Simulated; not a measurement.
# Formation energy and levels of the substitutional impurity Bi_Mg in MgO (Fm-3m)

Wanted: the transition levels of a substitutional impurity in MgO (Fm-3m), from a cell of 54 host atoms with 1 Mg taken out and 1 Bi put in.

Calculated with an electronic-structure code; place-levels on r2SCAN runs: charge-transition levels and formation energies with image-charge correction and potential alignment at the atomic sites; PAW set soft_1.

The experiments to compare with:

“Electronic structure of alkaline earth and post-transition metal oxides” (2009, arxiv:0908.1581) quotes from earlier work for MgO, rocksalt (bulk crystal): band gap (literature experimental gap) 7.83 eV [Literature value based on experiment; other listed experimental values range from 7.7 to …].

This is a report of a sequence of runs, with most program output left out.

## 1. Set-up

The cell holds 54 atoms: 26 Mg, 27 O and 1 Bi. Cell: a = 8.925 Å, b = 8.925 Å, c = 8.925 Å, α = 60.0°, β = 60.0°, γ = 60.0°. It derives from MgO (space group Fm-3m). Nearest the centre at fractional (0.667, 0.667, 0.333): Bi51 at 0.00 Å, O28 at 2.10 Å, O44 at 2.10 Å, O32 at 2.10 Å, O34 at 2.10 Å, O46 at 2.10 Å, O50 at 2.10 Å, Mg9 at 2.98 Å.

Screening for the image-charge correction: ε∞ = 3.24, ε0 = 10.37, from a response run on this crystal (DFPT, PBEsol) at that run's own cell.

The cell's shortest repeat is 8.9 Å.

## 2. What was run first

A transition level is the Fermi level at which two charge states cost the same, so each charge needs its own total energy, at its own relaxed structure.

Each atom starts 0.05 Å or so off its site in a random direction: a symmetric start keeps its symmetry, and would miss off-centre moves and Jahn–Teller distortions. Forces are taken at one point at (¼, ¼, ¼). The cell holds 1 electron more than the neutral one, with a uniform background that keeps it neutral on the whole.

The sampling was tested on the host first: at the k-points planned (1x1x1 shifted 0.25 0.25 0.25) its energy lies 0.020 eV an atom from the dense-mesh value, under the bound of 0.02 eV set for this test; that bounds the host's error, not the defect's.

One of the inputs; charge, spin and start change from state to state.

qm1.relax/input.yaml reads:

```yaml
crystal:
  lattice:
    - [0.0, 6.31124291, 6.31124291]
    - [6.31124291, 0.0, 6.31124291]
    - [6.31124291, 6.31124291, 0.0]
  atoms:
    - { symbol: Mg, position: [0.0, 0.0, 0.0] }
    - { symbol: O, position: [0.16666667, 0.16666667, 0.16666667] }
[... 6 atom lines left out ...]
    - { symbol: Mg, position: [0.0, 0.33333333, 0.33333333] }
[... 3 atom lines left out ...]
    - { symbol: Mg, position: [0.0, 0.66666667, 0.0] }
[... 1 atom line left out ...]
    - { symbol: Mg, position: [0.0, 0.66666667, 0.33333333] }
[... 5 atom lines left out ...]
    - { symbol: Mg, position: [0.33333333, 0.0, 0.33333333] }
[... 6 atom lines left out ...]
    - { symbol: O, position: [0.5, 0.5, 0.5] }
[... 1 atom line left out ...]
    - { symbol: O, position: [0.5, 0.5, 0.83333333] }
[... 1 atom line left out ...]
    - { symbol: O, position: [0.5, 0.83333333, 0.16666667] }
    - { symbol: Mg, position: [0.33333333, 0.66666667, 0.33333333] }
    - { symbol: O, position: [0.5, 0.83333333, 0.5] }
    - { symbol: Mg, position: [0.33333333, 0.66666667, 0.66666667] }
[... 1 atom line left out ...]
    - { symbol: Mg, position: [0.66666667, 0.0, 0.0] }
[... 1 atom line left out ...]
    - { symbol: Mg, position: [0.66666667, 0.0, 0.33333333] }
[... 4 atom lines left out ...]
    - { symbol: O, position: [0.83333333, 0.5, 0.16666667] }
    - { symbol: Mg, position: [0.66666667, 0.33333333, 0.33333333] }
    - { symbol: O, position: [0.83333333, 0.5, 0.5] }
    - { symbol: Mg, position: [0.66666667, 0.33333333, 0.66666667] }
[... 1 atom line left out ...]
    - { symbol: Mg, position: [0.66666667, 0.66666667, 0.0] }
    - { symbol: O, position: [0.83333333, 0.83333333, 0.16666667] }
    - { symbol: Bi, position: [0.66666667, 0.66666667, 0.33333333] }
[... 1 atom line left out ...]
    - { symbol: Mg, position: [0.66666667, 0.66666667, 0.66666667] }
    - { symbol: O, position: [0.83333333, 0.83333333, 0.83333333] }
  host:
    repeats: [3, 3, 3]
    atoms:
      - { symbol: Mg, position: [0.0, 0.0, 0.0] }
      - { symbol: O, position: [0.5, 0.5, 0.5] }
total_charge: -1
basis:
  ecutwfc: 500
  xc_grid: 2
hamiltonian:
  xc: r2scan
  pseudopotentials: { kind: paw, paw: { folder: soft_1 } }
kpoints:
  mp_grid: { grid: [1, 1, 1], shift: [0.25, 0.25, 0.25] }
scf:
  occupations: { method: fixed }
  max_iter: 100
output:
  forces: true
  charged_corrections:
    epsilon: 3.24
    static_epsilon: 10.37
    defect_position: [0.666667, 0.666667, 0.333333]
relax:
  f_tol: 0.02
  max_steps: 80
  random_displacement: { amplitude: 0.05, seed: 8196 }
checkpoint:
  write: "../qm1.relax.run"
  compress: false
  write_wavefunctions: true
  write_every: 100000
```

On the command line:

```
> dft run input.yaml --threads 4 --pin off --max-ram 7536MiB --backend cpu --events-out ev --progress --plain --runs-dir out
```

The relaxed structure is kept and the sampling changed to a 2×2×2 shifted mesh.

The run of this state that the levels use, under r2SCAN:

qm1.point/input.yaml reads:

```yaml
crystal:
  checkpoint: "../qm1.relax.run"
  host: checkpoint
total_charge: -1
basis:
  ecutwfc: 500
  xc_grid: 2
hamiltonian:
  xc: r2scan
  pseudopotentials: { kind: paw, paw: { folder: soft_1 } }
kpoints:
  mp_grid: { grid: [2, 2, 2], shift: [0.5, 0.5, 0.5] }
scf:
  occupations: { method: fermi_dirac, width: 0.01 }
  max_iter: 100
output:
  forces: true
  eigenvalues: true
  charged_corrections:
    epsilon: 3.24
    static_epsilon: 10.37
    defect_position: [0.666667, 0.666667, 0.333333]
  eigenstates: { localisation: true }
  populations: true
  band_densities: [{ bands: [v1, v1] }, { bands: [c1, c1] }]
  write_density: true
  write_potential: true
  volumetric_format: npy
checkpoint:
  read: "../qm1.relax.run"
  write: "../qm1.point.run"
  compress: false
  write_wavefunctions: false
  write_every: 100000
```

Relaxations under r2SCAN at one point at (¼, ¼, ¼); times on 4 threads of Arm Neoverse V1, shared host:

```
charge  moment (μB)  occupations    outcome  steps  largest displacement against the far atoms (Å)     time
    −1            0        fixed  converged      8                                            0.33  1.8 min
     0            1        fixed  converged      7                                            0.24  3.6 min
    +1            0        fixed  converged      4                                            0.15     60 s
```

Single points under r2SCAN at a 2×2×2 shifted mesh; times on 4 threads of Arm Neoverse V1, shared host:

```
charge  moment (μB)  occupations    outcome     time
    −1            0  fermi-dirac  converged     71 s
     0            1  fermi-dirac  converged  2.7 min
    +1            0  fermi-dirac  converged     70 s
```

Distances (Å) from Bi51 to the nearest atoms after relaxation with r2SCAN:

```
charge  moment (μB)      1.      2.      3.      4.      5.      6.
    −1            0  O 2.36  O 2.36  O 2.37  O 2.37  O 2.37  O 2.38
     0            1  O 2.31  O 2.31  O 2.31  O 2.32  O 2.32  O 2.32
    +1            0  O 2.25  O 2.25  O 2.25  O 2.25  O 2.25  O 2.25
```

## 3. place-levels, r2SCAN

A charged cell interacts with its images and the background, and its potential has another zero than the host's. place-levels removes the first by a point-charge model, screened by the static dielectric constant since the ions have relaxed around the charge, and the second by comparing potentials at atoms far from the defect.

The host is a run of the defect-free crystal in the same cutoffs, grids and k-points, so that basis and sampling errors cancel in part in the differences. The host is run in a cell of 2 atoms on a matching mesh. Its band edges are searched through the zone by a band path, so the gap is smaller than, or equal to, that on the mesh. Chemical potentials are energies per atom of Mg (hcp) and Bi (A7 rhombohedral), run with the same functional and cutoff.

levels.point.yaml reads:

```yaml
host:
  run: host.point.run
states: [qm1.point.run, q0_M1.point.run, qp1.point.run]
geometry_from:
  qm1.point.run: qm1.relax.run
  q0_M1.point.run: q0_M1.relax.run
  qp1.point.run: qp1.relax.run
chemical_potentials:
  Mg:
    energy: -1926.407918
    dataset: "<sha256 of the dataset>"
  Bi:
    energy: -12413.333252
    dataset: "<sha256 of the dataset>"
epsilon: 3.24
static_epsilon: 10.37
vertical:
  - { from: qm1.point.run, to: qm1.point_neutral.run }
  - { from: qp1.point.run, to: qp1.point_neutral.run }
```

On the command line:

```
> dft place-levels levels.point.yaml -- --threads 4 --pin off --max-ram 7536MiB
```

Elapsed: 0.32 s, on 4 threads of Arm Neoverse V1, shared host.

Levels between the charges placed, in eV above the valence top:

```
        gap (eV)  (+1/0)  (0/−1)
r2SCAN      5.68    5.37    5.86
```

Corrections by state:

```
charge  moment (μB)  image terms and alignment (eV)  band filling (eV)  ε used  over the lowest of its charge, as the program ranks them, band filling apart (eV)
    +1          0.0                           0.831                  -   10.37                                                                              0.000
     0          1.0                           0.000                  -       -                                                                              0.000
    −1          0.0                          -0.314                  -   10.37                                                                              0.000
```

The charged structures listed were also run neutral, and place-levels reads from each pair, by the potential or the spins, how wide the charge is by which they differ; that can be the carrier of either run.

```
charge  rms radius (Å)  spread where it is widest against the cell (Å)  wide from (Å)  reading
    +1             2.7                                            1.55           1.26     wide
    −1             1.7                                            0.98           1.26   narrow
```

The neutral runs of these pairs need not share the spin of the lowest neutral state, and very wide values only mean spread over the cell.

From the program's caveats on the states, each cut to its opening words:

- charge +1: it parts from the run at its places by a charge that spreads by about 1.5 Å along one vector (1.3 Å or more is wide), by its potential at epsilon 3.24, taken [...]
- charge +1, 0 (1 μB), −1: its alignment with the host at atomic sites is doubtful: the cell is too small to show whether the defect's potential has decayed: take a larger one
- charge 0 (1 μB): flagged: stability check not made

The host's formation energy from the elements is -2.963 eV per atom; it sets how far the chemical potentials can move.

Limit set by the element alone; other compounds of these elements are not counted. Chemical potentials from the elements' reference states: Mg 0.00 eV, O -5.93 eV, Bi 0.00 eV. Formation energy by charge state (Mg-rich; gap 5.68 eV):

```
charge  at valence top (eV)  at conduction bottom (eV)  correction included (eV)
    +1                 4.99                      10.67                      0.83
     0                10.36                      10.36                      0.00
    −1                16.22                      10.54                     -0.31
```

```
Fermi level (eV)  lowest formation energy (eV)
            0.00                          4.99
            0.52                          5.50
            1.03                          6.02
            1.55                          6.53
            2.06                          7.05
            2.58                          7.57
            3.10                          8.09
            3.61                          8.60
            4.13                          9.12
            4.65                          9.63
            5.16                         10.15
            5.68                         10.36
```

Limit set by the element alone; other compounds of these elements are not counted. Chemical potentials from the elements' reference states: O 0.00 eV, Mg -5.93 eV, Bi 0.00 eV. Formation energies (O-rich), with the Fermi level at the valence top and at the conduction bottom (gap 5.68 eV):

```
charge  at valence top (eV)  at conduction bottom (eV)  correction included (eV)
    +1                -0.94                       4.74                      0.83
     0                 4.43                       4.43                      0.00
    −1                10.29                       4.62                     -0.31
```

Fermi level (eV), lowest formation energy (eV) and a bar from the least value:
```
     0.00      -0.94 
     0.52      -0.42 ###
     1.03       0.09 ######
     1.55       0.61 #########
     2.06       1.13 ############
     2.58       1.64 ##############
     3.10       2.16 #################
     3.61       2.68 ####################
     4.13       3.19 #######################
     4.65       3.71 ##########################
     5.16       4.22 #############################
     5.68       4.43 ##############################
```

## 4. Effect of the sampling

The relaxations' own energies give the levels at their sampling, for comparison.

levels.relax_mesh.yaml reads:

```yaml
host:
  run: host.relax.run
states: [qm1.relax.run, q0_M1.relax.run, qp1.relax.run]
chemical_potentials:
  Mg:
    energy: -1926.407918
    dataset: "<sha256 of the dataset>"
  Bi:
    energy: -12413.333252
    dataset: "<sha256 of the dataset>"
```

On the command line:

```
> dft place-levels levels.relax_mesh.yaml -- --threads 4 --pin off --max-ram 7536MiB
```

Elapsed: 0.11 s, on 4 threads.

Levels between neighbouring charges, in eV above the valence top:

```
                        gap (eV)  (+1/0)  (0/−1)
one point at (¼, ¼, ¼)      5.66    5.20    5.68
  a 2×2×2 shifted mesh      5.68    5.37    5.86
```

Going from one point at (¼, ¼, ¼) to a 2×2×2 shifted mesh moves the levels that carry no band-filling term by up to 0.18 eV and formation energies against the elements by up to 0.36 eV.

## 5. What came out

```json
{
  "gap of the host": "5.68 eV (r2SCAN)",
  "level (plus 1/0)": "5.37 eV above the valence top",
  "level (0/minus 1)": "5.86 eV above the valence top, past the conduction bottom",
  "lowest of the charges placed, just above the valence top (0.02 eV)": "+1",
  "lowest of the charges placed, just below the conduction bottom (0.02 eV)": "0",
  "lowest formation energy at mid-gap of the charges run, Mg-rich": "7.83 eV",
  "lowest formation energy at mid-gap of the charges run, O-rich": "1.90 eV"
}
```

In words: Of the charges placed (−1, 0 and +1), the lowest changes at 5.37 eV (+1/0) above the valence top, in a gap of 5.68 eV. (+1/0) lies nearer to a band edge than the share of the finite-size correction in it (0.83 eV), and that correction holds for a localised charge alone. Charges above +1 were not placed, so these runs say nothing of levels that involve them. States placed: +1 at 0 μB; 0 at 1 μB; −1 at 0 μB. Other spin states or structures, where not listed, weren't placed. Bi is taken at its element; compounds, which aren't counted here, bound the chemical potentials and would shift these formation energies. Going from one point at (¼, ¼, ¼) to a 2×2×2 shifted mesh moves the levels that carry no band-filling term by up to 0.18 eV and formation energies against the elements by up to 0.36 eV. The program doubts the alignment of potentials for at least one state, a sign that the cell is small. What this leaves open: the images are only 8.9 Å apart; r2SCAN makes the gap too small and tends to spread out bound carriers; where a gas molecule sets a chemical potential or the host's formation energy, its binding is uncorrected; spin–orbit coupling, which can matter with heavy atoms, is left out; force components of up to 0.17 eV/Å remain in a run at the final settings.

Comparison with the measured values:

| quantity | measured | r2SCAN |
| --- | --- | --- |
| band gap (least gap of the host) (eV) | 7.83 | 5.68 (-2.15 eV) |

Measured values from arxiv:0908.1581 (2009).

**Verdict.** The band gap is off by -2.15 eV: a clear miss. Local and semilocal functionals usually give gaps below the measured ones. Zero-point and thermal motion shift the measured gap.

[Logs are printed without paths, hosts, clocks, repeated set-up lines and the standing remarks that a program may print on its own settings, such as how far it seeks lower states.]

[Hosts, paths, dates, database ids (printed as entryN), source tags and the programs' standing remarks are cut or masked in the printed files.]

[Where a table of states has a column of steps, it counts the stored structures, which are thinned; the runs took as many ionic steps or more.]

[A defect's name tells the site on which it was built; relaxed atoms can leave that site.]

[For some hosts the program warned that the k-mesh of the response run may be too coarse for force constants and the static dielectric constant; such warnings are not shown here.]
